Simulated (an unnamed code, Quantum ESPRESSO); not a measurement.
# Mo (Im-3m): electron–phonon coupling with Quantum ESPRESSO

Wanted: phonons, linewidths and couplings of Mo (Im-3m) from a second program.

Program: the unnamed code and Quantum ESPRESSO 7.5. Level of theory: DFT PBE, scalar-relativistic, plane waves, PAW; PAW set soft_1, in the first sound run; inputs show where later runs differ. Results are calculated unless marked as measured.

Report form: the programs' logs are mostly left out.

## (1) Starting point

Symmetry: Im-3m, No. 229, cubic system. Conventional cell: a = 3.147 Å, b = 3.147 Å, c = 3.147 Å, α = 90.00°, β = 90.00°, γ = 90.00°. Nearest to Mo lie 8 Mo at 2.73 Å.

Coordinates:

```cif
data_structure
_symmetry_space_group_name_H-M 'Im-3m'
_symmetry_Int_Tables_number 229
_cell_length_a 3.1468
_cell_length_b 3.1468
_cell_length_c 3.1468
_cell_angle_alpha 90.000
_cell_angle_beta 90.000
_cell_angle_gamma 90.000
_cell_volume 31.16
loop_
_atom_site_label
_atom_site_type_symbol
_atom_site_symmetry_multiplicity
_atom_site_Wyckoff_symbol
_atom_site_fract_x
_atom_site_fract_y
_atom_site_fract_z
_atom_site_occupancy
Mo1 Mo 2 a 0.00000 0.00000 0.00000 1
```

## (2) Relaxation

Lattice constant and positions set the bands and the force constants, so the cell is relaxed first.

File input.yaml:

```yaml
crystal:
  lattice:
    - [-1.573415, 1.573415, 1.573415]
    - [1.573415, -1.573415, 1.573415]
    - [1.573415, 1.573415, -1.573415]
  atoms:
    - { symbol: Mo, position: [0.0, 0.0, 0.0] }
kpoints:
  mp_grid: { grid: [14, 14, 14] }
hamiltonian:
  xc: pbe
  pseudopotentials: { kind: paw, paw: { folder: soft_1 } }
scf:
  occupations: { method: gaussian, width: 0.1 }
output:
  forces: true
  stress: true
  eigenvalues: true
relax:
  adjacent_minimum: "off"
  f_tol: 0.005
  max_steps: 80
  cell: { stress_tol: 0.05 }
```

Command:

```sh
> dft run input.yaml --threads 4 --pin off --max-ram 12288MiB --backend cpu --events-out ev --progress --plain --runs-dir out
```

Run time: 1.3 s. Hardware: 4 threads of Intel Xeon Platinum 8559C (Emerald Rapids), shared host; peak memory 0.34 GiB.

Relaxation path:

```tsv
step	energy less that of the first step (eV)	largest force component (eV/Å)	pressure (GPa)	volume (Å³)
1	0.0000	0.0000	4.20	15.58
2	0.0083	0.0000	-7.33	16.31
3	-0.0031	0.0000	-0.19	15.84
4	-0.0031	0.0000	0.00	15.83
5	-0.0032	0.0000	0.00	15.83
```

The log counts 1 steps on a newly chosen plane-wave basis, not all of them marked here; energy and pressure can jump at such steps. Relaxation step 2 was tried and not accepted.

```tsv
conventional cell, symmetrised	before	after	change
a (Å)	3.147	3.163	+0.5 %
b (Å)	3.147	3.163	+0.5 %
c (Å)	3.147	3.163	+0.5 %
volume (Å³/atom)	15.58	15.83	+1.6 %
```

Final coordinates:

```cif
data_structure
_symmetry_space_group_name_H-M 'P 1'
_symmetry_Int_Tables_number 1
_cell_length_a 2.7395
_cell_length_b 2.7395
_cell_length_c 2.7395
_cell_angle_alpha 109.471
_cell_angle_beta 109.471
_cell_angle_gamma 109.471
_cell_volume 15.83
loop_
_atom_site_label
_atom_site_type_symbol
_atom_site_fract_x
_atom_site_fract_y
_atom_site_fract_z
_atom_site_occupancy
Mo1 Mo 0.00000 0.00000 0.00000 1
```

Numbers from this step:

| Item | Value |
| --- | --- |
| pressure | -9.66e-5 GPa |
| volume per atom | 15.83 Å³/atom |
| metallic on mesh | yes |
| gap on the k-mesh | 0 eV |

The largest force is now zero by symmetry and the largest stress component 9.7e-5 GPa.

## (3) Ground state with pw.x

ph.x needs a tightly converged ground state on the same k mesh; the cell is that of the step before.

This step: DFT PBE, scalar-relativistic, plane waves, GBRV ultrasoft pseudopotentials (Quantum ESPRESSO 7.5).

File pw.in:

```
 &control
    calculation='scf',
    prefix='x',
    outdir='./tmp',
    pseudo_dir='./pseudo',
    tprnfor=.true.,
    tstress=.true.,
 /
 &system
    ibrav=0,
    nat=1,
    ntyp=1,
    ecutwfc=45.0,
    ecutrho=360.0,
    occupations='smearing',
    smearing='fd',
    degauss=0.00734986,
    nbnd=14,
 /
 &electrons
    conv_thr=1.0d-11,
    mixing_beta=0.5,
 /
ATOMIC_SPECIES
 Mo     95.9500  Mo.upf
CELL_PARAMETERS angstrom
    -1.581655524    1.581655524    1.581655524
     1.581655524   -1.581655524    1.581655524
     1.581655524    1.581655524   -1.581655524
ATOMIC_POSITIONS crystal
 Mo     0.000000000   0.000000000   0.000000000
K_POINTS automatic
 12 12 12 0 0 0
```

Command:

```sh
> OMP_NUM_THREADS=1 mpirun -n 4 pw.x -nk 4 -in pw.in > pw.x.log
```

Numbers from this step:

```yaml
pressure: -1.539 GPa
```

With these potentials, mesh and smearing the cell is at -1.5 GPa, so it is not at its own rest, or the cutoff leaves a Pulay stress.

## (4) Second program, linear response: Fermi–Dirac smearing of 0.1 eV

ph.x gives each mode's frequency and linewidth; λ of a mode follows from Gaussian double-delta sums over the k mesh, here at four widths.

File ph.in:

```
phonons and couplings
 &inputph
    prefix='x',
    outdir='./tmp',
    tr2_ph=1.0d-15,
    fildyn='x.dyn',
    fildvscf='dvscf',
    ldisp=.true.,
    nq1=3,
    nq2=3,
    nq3=3,
    electron_phonon='simple',
    el_ph_ngauss=0,
    el_ph_sigma=0.00734986,
    el_ph_nsigma=4,
    alpha_mix(1)=0.5,
    amass(1)=95.95,
 /
```

Command:

```sh
> OMP_NUM_THREADS=1 mpirun -n 4 ph.x -nk 4 -in ph.in > ph.x.log
```

Numbers from this step:

```yaml
highest_frequency_solved_or_plainly_interpolated: 257.4 cm⁻¹
omega_log_against_width: 28.84, 25.88, 24.6, 24.43 meV, at widths 0.1 to 0.4 eV
```

As ph.x prints them, no sum rule imposed; at the zone centre the sum is no linewidth. Double-delta sums:

```tsv
q1	q2	q3	star	mode	omega (meV)	lambda_q, sigma 0.1 eV	lambda_q, sigma 0.2 eV	lambda_q, sigma 0.3 eV	lambda_q, sigma 0.4 eV	half width at sigma 0.2 (meV)
0	0	0	1	1	0.2342	0	0	0	0	0
0	0	0	1	2	0.2342	0	0	0	0	0
0	0	0	1	3	0.2342	0	0	0	0	0
0	0	0.3333	12	1	17.86	1.00e-4	0.0265	0.0596	0.0782	0.004136
0	0	0.3333	12	2	20.32	1.00e-4	0.0265	0.0547	0.0719	0.005335
0	0	0.3333	12	3	28.24	0.0073	0.0811	0.1338	0.1319	0.03151
0	0.3333	0.3333	8	1	25.93	0.2303	0.0728	0.0426	0.0564	0.02382
0	0.3333	0.3333	8	2	27.91	0.1052	0.045	0.0579	0.0852	0.01708
0	0.3333	0.3333	8	3	27.91	0.1052	0.045	0.0579	0.0852	0.01708
0.3333	0.3333	-0.3333	6	1	22.5	3.00e-4	0.0905	0.2197	0.3177	0.02229
0.3333	0.3333	-0.3333	6	2	22.5	3.00e-4	0.0905	0.2197	0.3177	0.02229
0.3333	0.3333	-0.3333	6	3	31.92	0.418	0.1648	0.1486	0.2039	0.08172
```

Mean over the q mesh without its centre; few wavevectors enter, so none of the widths can be taken as converged. Table of coupling constant λ, lambda by Gaussian width:

```tsv
Gaussian width (eV)	coupling constant λ, lambda
0.100	0.236
0.200	0.192
0.300	0.299
0.400	0.394
```

λ runs from 0.236 at 0.1 eV to 0.394 at 0.4 eV.

## (5) Matrix elements on the k mesh: PseudoDojo files, cutoff 1088.45 eV, Fermi–Dirac smearing of 0.1 eV

The exported deformation potentials allow the same Gaussian double-delta sums that other programs print.

This step: DFT PBE, scalar-relativistic, plane waves, PseudoDojo norm-conserving pseudopotentials (unnamed code).

File input.yaml:

```yaml
crystal:
  lattice:
    - [-1.581655524, 1.581655524, 1.581655524]
    - [1.581655524, -1.581655524, 1.581655524]
    - [1.581655524, 1.581655524, -1.581655524]
  atoms:
    - { symbol: Mo, position: [0.0, 0.0, 0.0] }
kpoints:
  mp_grid: { grid: [10, 10, 10] }
hamiltonian:
  xc: pbe
  pseudopotentials: { kind: nc, accuracy: standard }
scf:
  occupations: { method: fermi_dirac, width: 0.1 }
  n_extra_bands: 10
output:
  eigenvalues: true
basis:
  ecutwfc: 1088.455
phonons:
  method: dfpt
  qmesh: [2, 2, 2]
  temperatures: { t_max: 1000, t_step: 50 }
  qpath:
    path:
      - [[0.0, 0.0, 0.0], [0.5, -0.5, 0.5], [0.0, 0.0, 0.5], [0.0, 0.0, 0.0], [0.25, 0.25, 0.25], [0.5, -0.5, 0.5]]
      - [[0.25, 0.25, 0.25], [0.0, 0.0, 0.5]]
    npoints: 10
  electron_phonon_deformation_potentials: { window_half_width: 2.5 }
```

Command:

```sh
> dft run input.yaml --threads 4 --pin off --max-ram 12288MiB --backend cpu --events-out ev --progress --plain --runs-dir out
```

It took 6.5 s on 4 threads; peak memory 1.3 GiB; 23 s of CPU time.

This step gave:

```
zero point energy                                                              : 0.03055 eV/cell
share of imaginary modes in the plain interpolation between solved wavevectors : 0
highest frequency, solved or plainly interpolated                              : 249.8 cm⁻¹
Debye temperature (second moment)                                              : 317 K
```

Allen's double-delta sum on the run's k mesh, delta = exp(-(x/sigma)^2)/(sigma sqrt(pi)); at the zone centre the sum is no linewidth. Double-delta sums:

```tsv
q1	q2	q3	star	mode	omega (meV)	lambda_q, sigma 0.05 eV	lambda_q, sigma 0.1 eV	lambda_q, sigma 0.2 eV	lambda_q, sigma 0.3 eV	lambda_q, sigma 0.4 eV	half width at sigma 0.2 (meV)	<D²> at sigma 0.2 ((eV/Å)²)	nesting at sigma 0.2 (1/eV²)
0	0	-0.5	6	1	16.57	0.1574	0.5455	0.9941	1.065	0.9705	0.4338	13.62	0.2327
0	0	-0.5	6	2	22.54	0.04121	0.1027	0.06672	0.06344	0.06303	0.05385	1.691	0.2327
0	0	-0.5	6	3	30.97	7.54e-4	0.004464	0.01822	0.04998	0.06718	0.02776	0.8717	0.2327
-0.5	-0.5	-0.5	1	1	10.37	39.49	12.26	7.637	6.511	5.494	1.305	13.39	0.712
-0.5	-0.5	-0.5	1	2	10.37	39.49	12.26	7.637	6.511	5.494	1.305	13.39	0.712
-0.5	-0.5	-0.5	1	3	10.37	39.49	12.26	7.637	6.511	5.494	1.305	13.39	0.712
```

Mean over the q mesh without its centre; few wavevectors enter, so none of the widths can be taken as converged. Coupling constant λ, lambda against Gaussian width:

```tsv
Gaussian width (eV)	coupling constant λ, lambda
0.050	17.1
0.100	5.81
0.200	4.20
0.300	3.80
0.400	3.30
```

Among the solved wavevectors the lowest mode, translations apart, is 83.6 cm⁻¹, so these are real on this k mesh.

## (6) Second program, ground state

This step: DFT PBE, scalar-relativistic, plane waves, PseudoDojo 0.4.1 norm-conserving pseudopotentials (Quantum ESPRESSO 7.5).

Changes to pw.in since step 3:

```diff
@@ -12,4 +12,4 @@
     ntyp=1,
-    ecutwfc=45.0,
-    ecutrho=360.0,
+    ecutwfc=80.0,
+    ecutrho=320.0,
     occupations='smearing',
@@ -32,2 +32,2 @@
 K_POINTS automatic
- 12 12 12 0 0 0
+ 10 10 10 0 0 0
```

Command:

```sh
> OMP_NUM_THREADS=1 mpirun -n 4 pw.x -nk 4 -in pw.in > pw.x.log
```

Numbers from this step:

```yaml
pressure: -0.359 GPa
```

With these potentials, mesh and smearing the cell is at -0.36 GPa.

## (7) Second program, linear response: Fermi–Dirac smearing of 0.1 eV (run 2)

Changes to ph.in since step 4:

```diff
@@ -8,5 +8,5 @@
     ldisp=.true.,
-    nq1=3,
-    nq2=3,
-    nq3=3,
+    nq1=2,
+    nq2=2,
+    nq3=2,
     electron_phonon='simple',
```

Command:

```sh
> OMP_NUM_THREADS=1 mpirun -n 4 ph.x -nk 4 -in ph.in > ph.x.log
```

Numbers from this step:

```yaml
omega_log_against_width: 10.92, 11.59, 11.9, 12.07 meV, at widths 0.1 to 0.4 eV
```

As ph.x prints them, no sum rule imposed; at the zone centre the sum is no linewidth. Double-delta sums:

```tsv
q1	q2	q3	star	mode	omega (meV)	lambda_q, sigma 0.1 eV	lambda_q, sigma 0.2 eV	lambda_q, sigma 0.3 eV	lambda_q, sigma 0.4 eV	half width at sigma 0.2 (meV)
0	0	0	1	1	0.3833	0	0	0	0	0
0	0	0	1	2	0.3833	0	0	0	0	0
0	0	0	1	3	0.3833	0	0	0	0	0
0	0	0.5	6	1	16.57	0.5457	0.9943	1.065	0.9707	0.4338
0	0	0.5	6	2	22.54	0.1027	0.0667	0.0634	0.063	0.05385
0	0	0.5	6	3	30.97	0.0045	0.0182	0.05	0.0672	0.02775
0.5	0.5	0.5	1	1	10.39	12.21	7.608	6.487	5.474	1.305
0.5	0.5	0.5	1	2	10.39	12.21	7.608	6.487	5.474	1.305
0.5	0.5	0.5	1	3	10.39	12.21	7.608	6.487	5.474	1.305
```

Mean over the q mesh without its centre; few wavevectors enter, so none of the widths can be taken as converged. The coupling constant λ, lambda by Gaussian width:

```tsv
Gaussian width (eV)	coupling constant λ, lambda
0.100	5.79
0.200	4.19
0.300	3.79
0.400	3.29
```

λ runs from 5.79 at 0.1 eV to 3.29 at 0.4 eV.

## (8) Results

| Quantity | Value |
| --- | --- |
| phonon run of the rows without a label of their own | PBE, q 2×2×2, k 10×10×10 |
| coupling λ by Gaussian sums at 0.2 eV, Quantum ESPRESSO, GBRV, cutoff 612 eV, q 3×3×3, k 12×12×12 | 0.192 |
| coupling λ by Gaussian sums at 0.2 eV, the unnamed code, PseudoDojo, cutoff 1088 eV, q 2×2×2, k 10×10×10 | 4.20 |
| coupling λ by Gaussian sums at 0.2 eV, Quantum ESPRESSO, PseudoDojo, cutoff 1088 eV, q 2×2×2, k 10×10×10 | 4.19 |

**Reading.** Under gradient-corrected functionals ph.x can misplace modes where the density is low; no frozen-phonon run checks these frequencies. With the same potentials, cutoff and meshes the two programs' mean λ differ by at most 0.35 % over the four widths. In the last run that gave them, λ from the Gaussian sums still varies by a factor of 1.8 between widths of 0.1 and 0.4 eV; these sums hold few wavevectors and leave out the zone centre.

[Logs are printed without paths, hosts, clocks, repeated set-up lines and the standing remarks that a program may print on its own settings, such as how far it seeks lower states.]

[Hosts, paths, dates, database ids (printed as entryN), source tags and the programs' standing remarks are cut or masked in the printed files.]
